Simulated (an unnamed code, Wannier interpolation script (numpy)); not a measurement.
**CuNi: spin Hall conductivity from Wannier functions**

Wanted: a Wannier model of CuNi with spin–orbit coupling and its spin Hall conductivity.

Calculated with the unnamed code; PBE, plane waves, spinors with spin–orbit coupling; Wannier interpolation.

Most raw output is cut from this account.

## 1. Starting point

The structure is orthorhombic, space group Cmmm (No. 65). Conventional cell: a = 2.574 Å, b = 4.122 Å, c = 4.133 Å, α = 90.00°, β = 90.00°, γ = 90.00°. Nearest to Cu lie 6 Cu at 2.43 to 2.57 Å and 4 Ni at 2.43 Å. Ni has 6 Ni at 2.43 to 2.57 Å and 4 Cu at 2.43 Å nearest. Farther neighbours are not listed.

The cell is taken from the Materials Project. The cell comes from a database of computed structures and need not be a phase that has been made.

## 2. SCF on spinors

Without spin–orbit coupling the anomalous Hall conductivity of a collinear magnet vanishes, so the run uses two-component states. It also sets the energy scale for the windows of the Wannier step. With the coupling on, the direction of the moments lowers the symmetry and decides which components may be finite. A path through the zone is solved too, as a test for the model.

Starting order: parallel moments, majority spin along (0.00, 0.00, 1.00).

File input.yaml:

```yaml
crystal:
  lattice:
    - [1.287150885, -2.061245655, 0.0]
    - [1.287150885, 2.061245655, 0.0]
    - [0.0, 0.0, 4.13314932]
  atoms:
    - { symbol: Cu, position: [0.5, 0.5, 0.5] }
    - { symbol: Ni, position: [0.0, 0.0, 0.0], spin: 1.0, spin_axis: [0.0, 0.0, 1.0] }
kpoints:
  mp_grid: { grid: [9, 9, 5] }
  band_path:
    path:
      - [0.0, 0.0, 0.0]
      - [-0.5, 0.5, 0.0]
      - [-0.3474853649, 0.6525146351, 0.0]
      - [0.3474853649, 0.3474853649, 0.0]
      - [0.0, 0.0, 0.0]
      - [0.0, 0.0, 0.5]
    npoints: 15
scf:
  occupations: { method: fermi_dirac, width: 0.05 }
  n_extra_bands: 17
  max_iter: 120
hamiltonian:
  xc: pbe
  pseudopotentials: { kind: nc_fr }
magnetization:
  noncollinear: true
  spin_orbit: true
basis:
  ecutwfc: 1070.0
output:
  write_bands: true
  eigenvalues: true
checkpoint:
  write: ck
```

On the command line:

```console
$ dft run input.yaml --threads 2 --pin off --max-ram 6144MiB --backend cpu --events-out ev --progress --plain --runs-dir out
```

Elapsed: 1.9 min, on 2 threads of Arm Neoverse V1, shared host; peak memory 0.66 GiB; 3.7 min of CPU time.

This step gave:

```
Fermi energy  : 18.50 eV
magnetization : 0 μB
```

The spin moment about the atom, smooth weight 0.5 Å wide vanishes on all atoms.

The moments are lost.

The cutoff lies under the one recommended for these potentials, to save time; total energies need not be converged at it.

## 3. The Wannier set

Hall sums need up to millions of k-points, far too many to solve directly. Wannier functions carry the Hamiltonian from a coarse mesh to any point. States in the frozen window are kept exactly on the mesh, and the wide outer window gives the s and p orbitals states to project on.

Trial orbitals: Cu 4s, Cu 4p, Cu 3d, Ni 4s, Ni 4p and Ni 3d (36 spinor functions). The windows are counted from the Fermi energy of the run before: outer to 48.0 eV above it, frozen to 3.0 eV.

input.yaml, the sections that differ from step 2:

```yaml
kpoints:
  mp_grid: { grid: [9, 9, 5] }
checkpoint:
  read: ck
  post_process_only: true
output:
  wannier:
    kmesh: [6, 6, 4]
    projections:
      - { species: Cu, l: s, shell: 4 }
      - { species: Cu, l: p, shell: 4 }
      - { species: Cu, l: d, shell: 3 }
      - { species: Ni, l: s, shell: 4 }
      - { species: Ni, l: p, shell: 4 }
      - { species: Ni, l: d, shell: 3 }
    seedname: w
    disentanglement: { window: [9.05, 66.5], frozen_window: [9.05, 21.5] }
# crystal, scf, hamiltonian, magnetization, basis: as in step 2
```

The job ended after 3 min (2 threads; peak memory 1.6 GiB).

The run warns that some states missed the solver's threshold; the test on the path below shows whether that reached the model.

The run wrote the overlaps, projections and energies for the next step.

## 4. Berry-phase sums

Now the model is summed over the zone. Several meshes show the convergence; the finer ones use the symmetry of the state to skip equivalent points.

A script picks the subspace from the projections, lowers the spread by a short descent, and takes spin and orbital operators from the orthonormalised projections. Pairs of states closer than 0.02 eV are damped in the spin and orbital sums (the key broadening serves the optics alone). Meshes are rounded to multiples of the Wannier mesh, and the results are averaged over the point group, which imposes its zeros and equalities. The tops of the windows are set anew from the energies on the Wannier mesh. The key l_leaves_out drops the listed p shells from the orbital operator. Vectors are given as (σ_yz, σ_zx, σ_xy). The axis is that of the majority spin, which the programs print as a positive magnetization (up less down electrons); the magnetic moment of electrons points against their spin, so papers that count along it give the other sign.

File berry.in:

```
seed = w
model = projections
fermi_energy = 18.50116
temperature = 200
threads = 2
electrons = 21
meshes = 18 18 12  36 36 24  54 54 36
reduce_mesh = true
outer_window = 9.05 66.11
frozen_window = 9.05 21.50
subspace_iterations = 15
spread_steps = 150
start = atomic
l_leaves_out = 2 5  # p shells of the metals
broadening = 0.1
bands_file = bands.tsv
path = 0 0 0  -0.5 0.5 0  -0.34748536 0.65251464 0  0.34748536 0.34748536 0  0 0 0  0 0 0.5
check_window = 1.5
```

On the command line:

```console
$ python berry.py berry.in
```

Elapsed: 67 s, on 2 threads; peak memory 0.77 GiB.

Counting electrons on the dense mesh moves the Fermi energy by -26 meV from the typed one; the mesh and smearing of the self-consistent run and the miss of the model all enter. All sums of the script use the moved value.

The model follows the run's bands within 1.5 eV of the Fermi energy to 8.1 meV r.m.s. and 66 meV at worst, inside the 50 and 400 meV that were set as limits.

Wannier model against the run's bands. Electronic bands along the path, in eV, zero at the Fermi level of the self-consistent run; # counts the bands kept:

```csv
point,#17,#18,#19,#20,#21,#22,#23,#24
Γ,-1.14,-1.14,-0.79,-0.79,-0.28,-0.28,-0.07,-0.07
0.47 of the way,-1.03,-1.03,-0.91,-0.91,-0.20,-0.20,3.18,3.18
Y,-0.36,-0.36,-0.20,-0.20,0.25,0.25,5.47,5.47
0.47 of the way,-0.69,-0.69,-0.31,-0.31,1.33,1.33,5.50,5.50
C0,-0.98,-0.98,-0.62,-0.62,3.97,3.97,5.08,5.08
0.47 of the way,-0.65,-0.65,0.03,0.03,1.38,1.38,2.11,2.11
Σ0,-0.98,-0.98,-0.62,-0.62,3.97,3.97,5.08,5.08
0.47 of the way,-1.44,-1.44,-0.67,-0.67,-0.15,-0.15,5.39,5.39
Γ,-1.14,-1.14,-0.79,-0.79,-0.28,-0.28,-0.07,-0.07
0.53 of the way,-1.70,-1.70,-1.20,-1.20,-0.36,-0.36,-0.25,-0.25
Z,-1.70,-1.70,-1.25,-1.25,-0.59,-0.59,-0.28,-0.28
```

The same for DFT:

```csv
point,#17,#18,#19,#20,#21,#22,#23,#24
Γ,-1.14,-1.14,-0.79,-0.79,-0.28,-0.28,-0.07,-0.07
Y,-0.36,-0.36,-0.20,-0.20,0.25,0.25,5.03,5.03
C0,-0.98,-0.98,-0.62,-0.62,3.99,3.99,4.43,4.43
Σ0,-0.98,-0.98,-0.62,-0.62,3.99,3.99,4.43,4.43
Γ,-1.14,-1.14,-0.79,-0.79,-0.28,-0.28,-0.07,-0.07
Z,-1.70,-1.70,-1.25,-1.25,-0.59,-0.59,-0.28,-0.28
```

On the meshes from coarse to fine the spin Hall component z:xy at 200 K reads 1014, 1087 and 1493 (hbar/e) S/cm. The last step changes it by about 27 %, so the sum is not converged.

T = 200 K, mesh [54, 54, 36]. Spin Hall conductivity against shift of the Fermi energy, zero at the neutral filling; values in (hbar/e) S/cm:

```csv
shift of the Fermi energy (eV),z:xy,x:yz,y:zx
-1.50,-98.5,134,-76.5
-1.40,-42.2,102,-162
-1.30,-124,-18.2,-264
-1.20,-95.6,-70.1,-75.9
-1.10,13.2,163,189
-1.00,-164,537,286
-0.90,-375,198,144
-0.80,132,-71.8,242
-0.65,-37.2,429,338
-0.55,-203,689,455
-0.45,210,1115,480
-0.35,413,1031,377
-0.25,750,584,441
-0.15,997,572,439
-0.05,1337,743,485
0.00,1493,825,484
0.05,1379,887,509
0.15,702,895,521
0.25,447,428,630
0.35,299,345,601
0.45,227,303,343
0.55,179,291,314
0.65,147,286,257
0.80,144,176,168
0.90,123,152,142
1.00,112,134,127
1.10,104,120,116
1.20,114,113,115
1.30,132,107,121
1.40,87.3,92.9,91.5
1.50,77,85.2,82.7
```

## 5. Outcome

* state: non-magnetic
* spin Hall conductivity z:xy (spin:current,field) at 200 K: 1493 (hbar/e) S/cm
* Wannier functions: 36, miss along the path 8.1 meV r.m.s. near the Fermi energy

What this shows: The spin Hall conductivity z:xy is 1493 (hbar/e) S/cm (in doubt, see below). Within ±1.0 eV this spin Hall component is largest in size, about 1493, with the Fermi energy shifted by 0.00 eV, and it changes sign in that range; away from zero shift the mesh wasn't checked. In doubt: the spin Hall value (not converged in the mesh). Only the intrinsic part is computed; wherever there are carriers, scattering adds side-jump and skew parts of either sign. The typed moments were lost or fell under 0.15 μB, so the values are those of a state taken as non-magnetic. The cell comes from a database of computed structures and need not be a phase that has been made.

[Logs and program files are shortened in this print: banners, set-up blocks, solver, clock and traceback lines can be left out without a mark of their own.]

[Logs are printed without paths, hosts, clocks, repeated set-up lines and the standing remarks that a program may print on its own settings, such as how far it seeks lower states.]

[Hosts, paths, dates, database ids (printed as entryN), source tags and the programs' standing remarks are cut or masked in the printed files.]

[Where a cell is said to come from a database of computed structures, the database is the Materials Project.]

[Lattice constants of own cells that a recipe calls measured were typed without a cited source.]

[This study's Quantum ESPRESSO runs used version 7.5.]
